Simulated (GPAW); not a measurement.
# Al K-edge XANES of AlHO2 (delta-AlOOH, Pmn2_1), part 2 of 3

How does the Al K edge of AlHO2 (delta-AlOOH, Pmn2_1) move when the bonds are compressed or stretched?

GPAW 26.7.0; X-ray absorption from dipole matrix elements to empty bands, plane-wave PAW LDA.

So far. Step 2 (The field without a hole): The mesh shows a gap of 5.91 eV, so the hole is first treated in a charged cell, without the excited electron.

## (4) Spectrum with FCH, Al atom 1

The holes are 5.1 Å apart. In GPAW the data set carries the hole's charge, so charge=0 means a charged cell and charge=-1 a neutral one. The excited electron is left out and a uniform background balances the charge. After the field has converged, empty bands are computed with the density fixed and the dipole matrix elements are summed.

The absorber has 2 O at 1.86 Å, 1 O at 1.88 Å, 2 O at 1.96 Å and 1 O at 2.03 Å (distorted octahedral, site symmetry m).

Input file xas.py:

```python
import numpy as np
from ase import Atoms
from ase.parallel import parprint, paropen
from gpaw import GPAW, PW, FermiDirac, Mixer, MixerDif, setup_paths
from gpaw.test import gen
setup_paths.insert(0, '.')
gen('Al', name='fch1s', xcname='LDA', corehole=(1, 0, 1), write_xml=True)
from gpaw.mpi import world
world.barrier()

atoms = Atoms('Al4O8H4',
    cell=[[-2.83203, 4.22417, 0],
     [-2.83203, -4.22417, 0],
     [2.83203, 0, 4.71247]],
    scaled_positions=[[0.13745, 0.86255, 0.5],
     [0.63745, 0.36255, 0.5],
     [0.36255, 0.63745, 0],
     [0.86255, 0.13745, 0],
     [0.6761, 0.6769, 0.853],
     [0.1761, 0.1769, 0.853],
     [0.1769, 0.1761, 0.353],
     [0.6769, 0.6761, 0.353],
     [0.07735, 0.57865, 0.156],
     [0.57735, 0.07865, 0.156],
     [0.57865, 0.07735, 0.656],
     [0.07865, 0.57735, 0.656],
     [0.3416, 0.1418, 0.9834],
     [0.8416, 0.6418, 0.9834],
     [0.6418, 0.8416, 0.4834],
     [0.1418, 0.3416, 0.4834]],
    pbc=True)
atoms.calc = calc = GPAW(legacy_gpaw=True, mode=PW(500), xc='LDA', setups={0: 'fch1s'},
    kpts={'size': (4, 4, 4), 'gamma': True}, occupations=FermiDirac(0.02),
    charge=0, mixer=Mixer(0.1, 5, 50), maxiter=150,
    convergence={'density': 0.0001}, txt='scf.txt')
energy = atoms.get_potential_energy() + calc.get_reference_energy()
ef = calc.get_fermi_level()
out = dict(energy=energy, fermi=ef, forces=atoms.get_forces().tolist())
parprint(f'all-electron energy {energy:.4f} eV, Fermi level {ef:.4f} eV')
ev = np.array([[calc.get_eigenvalues(k, s) for k in range(len(calc.get_ibz_k_points()))] for s in range(calc.get_number_of_spins())])
out['homo'], out['lumo'], out['counts'] = ev[ev < ef].max(), ev[ev > ef].min(), sorted(set((ev < ef).sum((0, 2)).tolist()))
out['filled'] = (ev[:, 0] < ef).sum(1).tolist()

from ase.units import Ha
from gpaw.xas import dipole_matrix_elements
nb = int(calc.get_number_of_electrons() / 2) + 70
top, nb = nb, nb + 8 + nb // 12
nscf = calc.fixed_density(kpts={'size': (5, 5, 5), 'gamma': True}, nbands=nb,
    convergence={'bands': top, 'eigenstates': 1e-5}, maxiter=60, txt='nscf.txt')
cell = atoms.cell.array
ops = [cell.T @ U.T @ np.linalg.inv(cell.T) for U in nscf.wfs.kd.symmetry.op_scc]
filled = [32]  # bands filled in the ground state, by spin
E = np.arange(-6, 34, 0.1)
fwhm = np.interp(E, [4, 25], [0.9, 3.5])
Y, X, zero, highest = 0, 0, 1e9, 1e9
for spin in range(nscf.get_number_of_spins()):
    wfs = nscf.wfs
    A = dipole_matrix_elements(wfs.setups[0])
    eps = np.zeros((wfs.kd.nibzkpts, nb))
    d = np.zeros((3, A.shape[1], wfs.kd.nibzkpts, nb), complex)
    for kpt in wfs.kpt_u:
        if kpt.s == spin and 0 in kpt.P_ani:
            eps[kpt.k] = kpt.eps_n * Ha
            d[:, :, kpt.k] = (kpt.weight * wfs.nspins / 2) ** 0.5 * np.inner(A, kpt.P_ani[0])
    world.sum(eps)
    world.sum(d)
    T = np.einsum('amkn,bmkn->abkn', d, d.conj()).real
    T = sum(np.einsum('ai,ijkn,bj->abkn', R, T, R) for R in ops) / len(ops)
    empty = np.ones_like(eps, bool) & (np.arange(nb) >= filled[spin])
    zero, highest = min(zero, eps[empty].min()), min(highest, eps[:, top - 1].min())
    lines = [(eps, T, empty)] if spin == 0 else lines + [(eps, T, empty)]
for eps, T, empty in lines:
    f = np.einsum('aakn->akn', T).reshape(3, -1)
    x = eps.ravel() - zero
    w = np.interp(x, E, fwhm) / 2.35482
    g = np.exp(-0.5 * ((E[:, None] - x) / w) ** 2) / (w * (2 * np.pi) ** 0.5)
    Y = Y + (f * empty.ravel()) @ g.T
    X = X + (f * ~empty.ravel()) @ g.T
out.update(E=E.round(2).tolist(), xas=Y.tolist(), xes=X.tolist(), zero=zero, valid=highest - zero, nk=len(eps), nb=nb)
for i in range(0, len(E), 10):
    parprint(f'{E[i]:7.2f}', *(f'{v:10.3e}' for v in Y[:, i]))
import json
with paropen('out.json', 'w') as f:
    json.dump(out, f)
```

The run is started by

```sh
$ OMP_NUM_THREADS=1 mpirun -n 2 gpaw python xas.py
```

Numbers of over 12 decimals in the logs are rounded to 6 here.

What it wrote:

```text
Input parameters:
  convergence: {density: 0.0001}
  kpts: {gamma: True,
         size: (4, 4, 4)}
  maxiter: 150
  mixer: {backend: pulay,
          beta: 0.1,
          method: separate,
          nmaxold: 5,
          weight: 50}
  mode: {ecut: 500.0,
         name: pw}
  occupations: {fixmagmom: False,
                name: fermi-dirac,
                width: 0.02}
  setups: {0: fch1s}

Initialize ...

[... PAW data sets ...]

Reference energy: -41012.426958  # eV

Spin-paired calculation

[... convergence settings ...]
Symmetries present (total): 1
  [... symmetry matrices ...]

64 k-points: 4 x 4 x 4 Monkhorst-Pack grid + [1/8,1/8,1/8]
36 k-points in the irreducible part of the Brillouin zone
       k-points in crystal coordinates                weights
   0:     0.00000000    0.00000000    0.00000000          1/64
   1:     0.00000000    0.00000000    0.25000000          2/64
   2:     0.00000000    0.00000000    0.50000000          1/64
   3:     0.00000000    0.25000000   -0.25000000          2/64
   4:     0.00000000    0.25000000    0.00000000          2/64
   5:     0.00000000    0.25000000    0.25000000          2/64
   6:     0.00000000    0.25000000    0.50000000          2/64
   7:     0.00000000    0.50000000    0.00000000          1/64
   8:     0.00000000    0.50000000    0.25000000          2/64
   9:     0.00000000    0.50000000    0.50000000          1/64
          ...
  35:     0.50000000    0.50000000    0.50000000          1/64

Wave functions: Plane wave expansion
  Cutoff energy: 500.000 eV
  Number of coefficients (min, max): 2845, 2893
  Pulay-stress correction: 0.000000 eV/Ang^3 (de/decut=0.000000)
  Using FFTW library
  Wavefunction extrapolation:
    Improved wavefunction reuse through dual PAW basis

Occupation numbers: Fermi-Dirac:
  width: 0.0200  # eV

Eigensolver
   Davidson(niter=2)

Densities:
  Coarse grid: 27*27*30 grid
  Fine grid: 54*54*60 grid
  Total Charge: 1.000000

Density mixing:
  Method: separate
  Backend: pulay
  Linear mixing parameter: 0.1
  old densities: 5
  Width of damping distribution: 1.1
  Damping of long wavelength oscillations: 50

[... Hamiltonian set-up ...]
Number of atoms: 16
Number of atomic orbitals: 52
Number of bands in calculation: 43
Number of valence electrons: 64
Bands to converge: occupied

... initialized

Initializing position-dependent things.

Density initialized from atomic densities
Creating initial wave functions:
  43 bands from LCAO basis set

             H      H
            O    O O

             Al
        HO    OHO
          All

        Al O

Atomic positions and initial magnetic moments

Positions:
   0 Al    -1.416015   -3.062946    2.356235    ( 0.0000,  0.0000,  0.0000)
   1 Al    -1.416015    1.161224    2.356235    ( 0.0000,  0.0000,  0.0000)
   2 Al    -2.832030   -1.161224    0.000000    ( 0.0000,  0.0000,  0.0000)
   3 Al    -2.832030    3.062946    0.000000    ( 0.0000,  0.0000,  0.0000)
   4 O     -1.416015   -0.003379    4.019737    ( 0.0000,  0.0000,  0.0000)
   5 O      1.416015   -0.003379    4.019737    ( 0.0000,  0.0000,  0.0000)
   6 O     -0.000000    0.003379    1.663502    ( 0.0000,  0.0000,  0.0000)
[...]
13 H     -1.416015    0.843989    4.634243    ( 0.0000,  0.0000,  0.0000)
  14 H     -2.832030   -0.843989    2.278008    ( 0.0000,  0.0000,  0.0000)
  15 H     -0.000000   -0.843989    2.278008    ( 0.0000,  0.0000,  0.0000)

Unit cell:
           periodic     x           y           z      points  spacing
  1. axis:    yes   -2.832030    4.224170    0.000000    27     0.1559
  2. axis:    yes   -2.832030   -4.224170    0.000000    27     0.1559
  3. axis:    yes    2.832030    0.000000    4.712470    30     0.1571

  Lengths:   5.085667   5.085667   5.497978
  Angles:  106.669065 106.669065 112.321459

Effective grid spacing dv^(1/3) = 0.1728

iter:   1  -136.360201
iter:   2  -133.248965   -1.41  -0.80
iter:   3  -129.636914   -1.08  -0.90
iter:   4  -129.775383   -1.65  -1.24
iter:   5  -129.577939   -1.98  -1.57
iter:   6  -129.549151   -3.22  -2.18
iter:   7  -129.548436c  -4.39  -2.65
iter:   8  -129.548916c  -4.13  -2.76
iter:   9  -129.547482c  -4.37  -2.84
iter:  10  -129.547445c  -5.49  -3.24
iter:  11  -129.547402c  -5.64  -3.32
iter:  12  -129.547388c  -5.99  -3.77
iter:  13  -129.547385c  -7.24  -3.95
iter:  14  -129.547384c  -6.90  -4.10c
iter:  15  -129.547383c  -7.40c -4.31c

Converged after 15 iterations.

Dipole moment: (14.874482, -1.575101, 2.266889) |e|*Ang

Energy contributions relative to reference atoms: (reference = -41012.426958)

Kinetic:        +50.459783
Potential:      -65.192564
External:        +0.000000
XC:            -114.892444
Entropy (-ST):   -0.000000
Local:           +0.077842
SIC:             +0.000000
--------------------------
Free energy:   -129.547383
Extrapolated:  -129.547383

Showing only first 2 kpts
 Kpt  Band  Eigenvalues  Occupancy
  0    30      4.96103    2.00000
  0    31      5.23651    2.00000
  0    32     10.08167    0.00000
  0    33     12.92321    0.00000

  1    30      4.63441    2.00000
  1    31      4.91939    2.00000
  1    32     10.90314    0.00000
[...]
Fermi level: 6.06174

Gap: 4.845 eV
Transition (v -> c):
  (s=0, k=0, n=31, [0.00, 0.00, 0.00]) -> (s=0, k=0, n=32, [0.00, 0.00, 0.00])
No difference between direct/indirect transitions

Forces in eV/Ang:
  0 Al   -0.00000    0.23481   -0.18227
  1 Al    0.00000   -0.42013   -0.29986
  2 Al   -1.02208    0.40744   -0.01372
  3 Al    1.02208    0.40744   -0.01372
  4 O     0.00018    0.22914   -0.05809
  5 O    -0.00020    0.27842   -1.18072
  6 O     1.01159    0.87323    0.49973
[...]
13 H    -0.00000   -0.32083   -0.17868
 14 H    -0.06088   -0.11685    0.20293
 15 H     0.06088   -0.11685    0.20293
Scalar-relativistic atomic LDA calculation for Al (Aluminium, Z=13)
Core hole in 1s state (1s occupation: 1.0)
450 radial gridpoints.
|------------------------------------------------|
|------------------------------------------------|
[... the atom generator's iteration count ...]

Energy contributions:
-------------------------
Kinetic:     +183.893595
XC:           -14.209497
Potential:   -353.628519
-------------------------
Total:       -183.944421

state      eigenvalue         ekin         rmax
-----------------------------------------------
1s^1.0 :   -60.362648    82.057235        0.077
2s^2.0 :    -5.188665    12.296859        0.473
2p^6.0 :    -3.893101    12.072890        0.390
3s^2.0 :    -0.683483     1.740987        1.779
3p^1.0 :    -0.437761     1.323330        2.009
-----------------------------------------------
(units: Bohr and Hartree)

Generating PAW setup
Kinetic energy of the core from tauc = 179.402319
Cutoffs:
rc(s)=2.050
rc(p)=2.050
rc(d)=2.050
rc(vbar)=1.845
rc(comp)=2.050
rc(nct)=2.050

Kinetic energy of the core states: 179.088292
Charge: 1.0
Core electrons: 9.0
Valence electrons: 3.0
Pseudo-core charge: 0.169630
Shape function alpha=2.380
Pseudo-electron charge 3.431685
state    eigenvalue         norm
--------------------------------
3s(2) :    -0.683483     1.126964
*s    :     0.316517
3p(1) :    -0.437761     1.008127
*p    :     0.562239
*d    :     0.000000
--------------------------------

Diagonalizing with gridspacing h=0.050

state   all-electron     PAW
-------------------------------
3s:      -0.683483    -0.683641
3p:      -0.437761    -0.437937
*d:                   -0.137096
*f:                   -0.021062
-------------------------------
all-electron energy -41141.9743 eV, Fermi level 6.0617 eV
[...]
31.00  3.531e-06  3.425e-06  4.085e-06
  32.00  3.776e-06  3.582e-06  4.097e-06
  33.00  3.889e-06  4.014e-06  4.039e-06
```

Run time: 5.6 min. Hardware: 2 MPI ranks of Arm Neoverse V1, shared host; peak memory 0.59 GiB.

The Al K spectrum, Al atom 1, full core hole (charged cell) (energy from the lowest empty level; intensity scaled to a mean of 1 over the first 20 eV; polarised curves are means over the symmetry-equivalent atoms):

| E (eV) | isotropic | ε ∥ x | ε ∥ y | ε ∥ z |
| --- | --- | --- | --- | --- |
| -2.00 | 0.00 | 0.00 | 0.00 | 0.00 |
| -1.25 | 0.00 | 0.00 | 0.00 | 0.00 |
| -0.50 | 0.00 | 0.00 | 0.00 | 0.00 |
| 0.25 | 0.02 | 0.00 | 0.03 | 0.01 |
| 1.00 | 0.10 | 0.02 | 0.22 | 0.07 |
| 1.75 | 0.20 | 0.03 | 0.47 | 0.12 |
| 2.50 | 0.20 | 0.03 | 0.43 | 0.15 |
| 3.25 | 1.64 | 0.65 | 2.16 | 2.11 |
| 4.00 | 3.08 | 2.42 | 3.28 | 3.56 |
| 4.75 | 3.24 | 2.74 | 3.36 | 3.61 |
| 5.50 | 1.98 | 1.92 | 1.85 | 2.16 |
| 6.25 | 1.63 | 1.97 | 1.23 | 1.70 |
| 7.00 | 2.13 | 2.61 | 1.84 | 1.93 |
| 7.75 | 2.26 | 3.24 | 1.78 | 1.77 |
| 8.50 | 1.87 | 2.78 | 1.45 | 1.36 |
| 9.25 | 1.24 | 1.53 | 1.30 | 0.89 |
| 10.00 | 0.83 | 0.84 | 0.98 | 0.68 |
| 10.75 | 0.64 | 0.64 | 0.61 | 0.67 |
| 11.50 | 0.48 | 0.51 | 0.35 | 0.57 |
| 12.25 | 0.36 | 0.48 | 0.25 | 0.36 |
| 13.00 | 0.37 | 0.55 | 0.30 | 0.26 |
| 13.75 | 0.43 | 0.59 | 0.40 | 0.28 |
| 14.50 | 0.46 | 0.55 | 0.46 | 0.36 |
| 15.25 | 0.49 | 0.49 | 0.51 | 0.47 |
| 16.00 | 0.52 | 0.43 | 0.55 | 0.57 |
| 16.75 | 0.52 | 0.39 | 0.56 | 0.61 |
| 17.50 | 0.50 | 0.34 | 0.54 | 0.60 |
| 18.25 | 0.48 | 0.33 | 0.52 | 0.59 |
| 19.00 | 0.49 | 0.35 | 0.49 | 0.62 |
| 19.75 | 0.51 | 0.40 | 0.46 | 0.66 |
| 20.50 | 0.53 | 0.46 | 0.45 | 0.68 |
| 21.25 | 0.54 | 0.51 | 0.46 | 0.65 |
| 22.00 | 0.54 | 0.53 | 0.50 | 0.58 |
| 22.75 | 0.53 | 0.52 | 0.55 | 0.51 |
| 23.50 | 0.51 | 0.51 | 0.58 | 0.45 |
| 24.25 | 0.51 | 0.50 | 0.62 | 0.42 |
| 25.00 | 0.53 | 0.51 | 0.66 | 0.43 |
| 25.75 | 0.56 | 0.52 | 0.71 | 0.46 |
| 26.50 | 0.58 | 0.52 | 0.73 | 0.50 |
| 27.25 | 0.58 | 0.50 | 0.70 | 0.52 |
| 28.00 | 0.54 | 0.46 | 0.63 | 0.51 |

Main maxima below 24 eV (height): 1.6 eV (0.21), 4.5 eV (3.37) and 7.5 eV (2.29). A K edge sees empty p states on the absorber.

The hole costs E(hole) − E(ground) = 1556.96 eV, and the lowest empty level of the hole cell on the spectrum's mesh lies at 10.08 eV, which puts the zero at 1567.04 eV. One term is added: -13.88 eV, since the hole is spin-paired here and a spin-polarised one costs that much less in the free atom (computed apart). The photon energy is then 1553.16 eV. The tabulated edge of the element is 1559 eV. The functional and the charged cell's background leave an error in such absolute values: in the free atom LDA prices this hole 7.2 eV below PBE (computed apart), and PBE is itself good to a few eV.

## (5) Supercell without a hole, the energy reference

The cell and mesh change for the next run, so it gets a reference energy of its own.

The cell differs from the one that the last finished run ended in (a 5.086 → 4.928 Å, b 5.086 → 4.928 Å, c 5.498 → 5.328 Å).

Input file scf.py:

```python
import numpy as np
from ase import Atoms
from ase.parallel import parprint, paropen
from gpaw import GPAW, PW, FermiDirac, Mixer, MixerDif, setup_paths
from gpaw.test import gen
setup_paths.insert(0, '.')
gen('Al', name='nch1s', xcname='LDA', corehole=(1, 0, 0), write_xml=True)
from gpaw.mpi import world
world.barrier()

atoms = Atoms('Al4O8H4',
    cell=[[-2.74438464, 4.09344084, 0],
     [-2.74438464, -4.09344084, 0],
     [2.74438464, 0, 4.56662899]],
    scaled_positions=[[0.13745, 0.86255, 0.5],
     [0.63745, 0.36255, 0.5],
     [0.36255, 0.63745, 0],
     [0.86255, 0.13745, 0],
     [0.6761, 0.6769, 0.853],
     [0.1761, 0.1769, 0.853],
     [0.1769, 0.1761, 0.353],
     [0.6769, 0.6761, 0.353],
     [0.07735, 0.57865, 0.156],
     [0.57735, 0.07865, 0.156],
     [0.57865, 0.07735, 0.656],
     [0.07865, 0.57735, 0.656],
     [0.3416, 0.1418, 0.9834],
     [0.8416, 0.6418, 0.9834],
     [0.6418, 0.8416, 0.4834],
     [0.1418, 0.3416, 0.4834]],
    pbc=True)
atoms.calc = calc = GPAW(legacy_gpaw=True, mode=PW(500), xc='LDA', setups={0: 'nch1s'},
    kpts={'size': (5, 5, 5), 'gamma': True}, occupations=FermiDirac(0.02),
    charge=0, mixer=Mixer(0.1, 5, 50), maxiter=150,
    convergence={'density': 0.0001}, txt='scf.txt')
energy = atoms.get_potential_energy() + calc.get_reference_energy()
ef = calc.get_fermi_level()
out = dict(energy=energy, fermi=ef, forces=atoms.get_forces().tolist())
parprint(f'all-electron energy {energy:.4f} eV, Fermi level {ef:.4f} eV')
ev = np.array([[calc.get_eigenvalues(k, s) for k in range(len(calc.get_ibz_k_points()))] for s in range(calc.get_number_of_spins())])
out['homo'], out['lumo'], out['counts'] = ev[ev < ef].max(), ev[ev > ef].min(), sorted(set((ev < ef).sum((0, 2)).tolist()))
out['filled'] = (ev[:, 0] < ef).sum(1).tolist()
import json
with paropen('out.json', 'w') as f:
    json.dump(out, f)
```

The run is started by

```sh
$ OMP_NUM_THREADS=1 mpirun -n 2 gpaw python scf.py
```

What it wrote:

```text
Input parameters:
  convergence: {density: 0.0001}
  kpts: {gamma: True,
         size: (5, 5, 5)}
  maxiter: 150
  mixer: {backend: pulay,
          beta: 0.1,
          method: separate,
          nmaxold: 5,
          weight: 50}
  mode: {ecut: 500.0,
         name: pw}
  occupations: {fixmagmom: False,
                name: fermi-dirac,
                width: 0.02}
  setups: {0: nch1s}

Initialize ...

[...]
--------------------------------
3s(2) :    -0.287726     1.053448
*s    :     0.712274
3p(1) :    -0.102289     0.999482
*p    :     0.897711
*d    :     0.000000
--------------------------------

Diagonalizing with gridspacing h=0.050

state   all-electron     PAW
-------------------------------
3s:      -0.287726    -0.287811
3p:      -0.102289    -0.102345
*d:                    0.027274
*f:                    0.064816
-------------------------------
all-electron energy -42698.3990 eV, Fermi level 7.8552 eV
[key lines of the parts left out:]
Converged after 16 iterations.
Dipole moment: (14.599739, -0.000000, 2.150085) |e|*Ang
Free energy:   -112.933386
Fermi level: 7.85521
```

Run time: 2.2 min. Hardware: 2 MPI ranks; peak memory 0.34 GiB; 4.3 min of CPU time.

Reference energy: -42698.399 eV with the cores included.

## (6) Spectrum with FCH, Al atom 1

Shorter bonds are expected to push antibonding states and scattering resonances up, and longer ones down; the cell is scaled to test that.

Changed against the first core-hole run: volume scale from 1 to 0.91; the field's mesh follows (4×4×4 to 5×5×5).

xas.py: that of step 4 with these lines changed.

```diff
@@ -11,5 +11,5 @@
 atoms = Atoms('Al4O8H4',
-    cell=[[-2.83203, 4.22417, 0],
-     [-2.83203, -4.22417, 0],
-     [2.83203, 0, 4.71247]],
+    cell=[[-2.74438464, 4.09344084, 0],
+     [-2.74438464, -4.09344084, 0],
+     [2.74438464, 0, 4.56662899]],
     scaled_positions=[[0.13745, 0.86255, 0.5],
@@ -32,3 +32,3 @@
 atoms.calc = calc = GPAW(legacy_gpaw=True, mode=PW(500), xc='LDA', setups={0: 'fch1s'},
-    kpts={'size': (4, 4, 4), 'gamma': True}, occupations=FermiDirac(0.02),
+    kpts={'size': (5, 5, 5), 'gamma': True}, occupations=FermiDirac(0.02),
     charge=0, mixer=Mixer(0.1, 5, 50), maxiter=150,
@@ -45,5 +45,5 @@
 from gpaw.xas import dipole_matrix_elements
-nb = int(calc.get_number_of_electrons() / 2) + 70
+nb = int(calc.get_number_of_electrons() / 2) + 64
 top, nb = nb, nb + 8 + nb // 12
-nscf = calc.fixed_density(kpts={'size': (5, 5, 5), 'gamma': True}, nbands=nb,
+nscf = calc.fixed_density(kpts={'size': (6, 6, 6), 'gamma': True}, nbands=nb,
     convergence={'bands': top, 'eigenstates': 1e-5}, maxiter=60, txt='nscf.txt')
```

The run is started by

```sh
$ OMP_NUM_THREADS=1 mpirun -n 2 gpaw python xas.py
```

What it wrote:

```text
Input parameters:
  convergence: {density: 0.0001}
  kpts: {gamma: True,
         size: (5, 5, 5)}
  maxiter: 150
  mixer: {backend: pulay,
          beta: 0.1,
          method: separate,
          nmaxold: 5,
          weight: 50}
  mode: {ecut: 500.0,
         name: pw}
  occupations: {fixmagmom: False,
                name: fermi-dirac,
                width: 0.02}
  setups: {0: fch1s}

Initialize ...

[...]
*p    :     0.562239
*d    :     0.000000
--------------------------------

Diagonalizing with gridspacing h=0.050

state   all-electron     PAW
-------------------------------
3s:      -0.683483    -0.683641
3p:      -0.437761    -0.437937
*d:                   -0.137096
*f:                   -0.021062
-------------------------------
all-electron energy -41143.0297 eV, Fermi level 7.6405 eV
[...]
32.00  3.501e-06  3.272e-06  3.965e-06
  33.00  3.530e-06  3.323e-06  3.869e-06
[key lines of the parts left out:]
Converged after 15 iterations.
Dipole moment: (14.812027, -1.566735, 2.159823) |e|*Ang
Free energy:   -130.602767
Fermi level: 7.64047
```

Wall time 8.7 min (2 MPI ranks); peak memory 0.76 GiB.

| E (eV) | first run | this run |
| --- | --- | --- |
| -2.0 | 0.00 | 0.00 |
| -1.0 | 0.00 | 0.00 |
| 0.0 | 0.01 | 0.01 |
| 1.0 | 0.10 | 0.14 |
| 2.0 | 0.17 | 0.29 |
| 3.0 | 0.96 | 1.62 |
| 4.0 | 3.08 | 3.00 |
| 5.0 | 2.89 | 2.10 |
| 6.0 | 1.58 | 1.64 |
| 7.0 | 2.13 | 1.96 |
| 8.0 | 2.18 | 2.12 |
| 9.0 | 1.44 | 1.51 |
| 10.0 | 0.83 | 0.87 |
| 11.0 | 0.59 | 0.59 |
| 12.0 | 0.39 | 0.37 |
| 13.0 | 0.37 | 0.39 |
| 14.0 | 0.44 | 0.49 |
| 15.0 | 0.48 | 0.53 |
| 16.0 | 0.52 | 0.54 |
| 17.0 | 0.51 | 0.52 |
| 18.0 | 0.48 | 0.48 |
| 19.0 | 0.49 | 0.47 |
| 20.0 | 0.51 | 0.50 |
| 21.0 | 0.54 | 0.54 |
| 22.0 | 0.54 | 0.55 |
| 23.0 | 0.52 | 0.53 |
| 24.0 | 0.51 | 0.50 |
| 25.0 | 0.53 | 0.51 |

This run also has another mesh (6×6×6 against 5×5×5), so the 16 % r.m.s. difference can't be laid on the changed setting alone. The highest intensity below 16 eV goes from 4.5 eV (3.37) to 4.1 eV (3.02).

The photon energy of the zero moves by +0.70 eV.

[end of part 2 of 3]

[Banner, clock and machine lines of the logs are left out without a mark of their own.]

[Logs are printed without paths, hosts, clocks, repeated set-up lines and the standing remarks that a program may print on its own settings, such as how far it seeks lower states.]

[Hosts, paths, dates, database ids (printed as entryN), source tags and the programs' standing remarks are cut or masked in the printed files.]

[Lists of maxima count a maximum above −3 eV only where it reaches 4 % of the highest in the window and stands out from its surroundings by 2 % of it (1.5 % where it reaches 55 %); shoulders and weaker maxima are passed over, and of the rest the first, up to two pre-edge ones and the few strongest are named.]
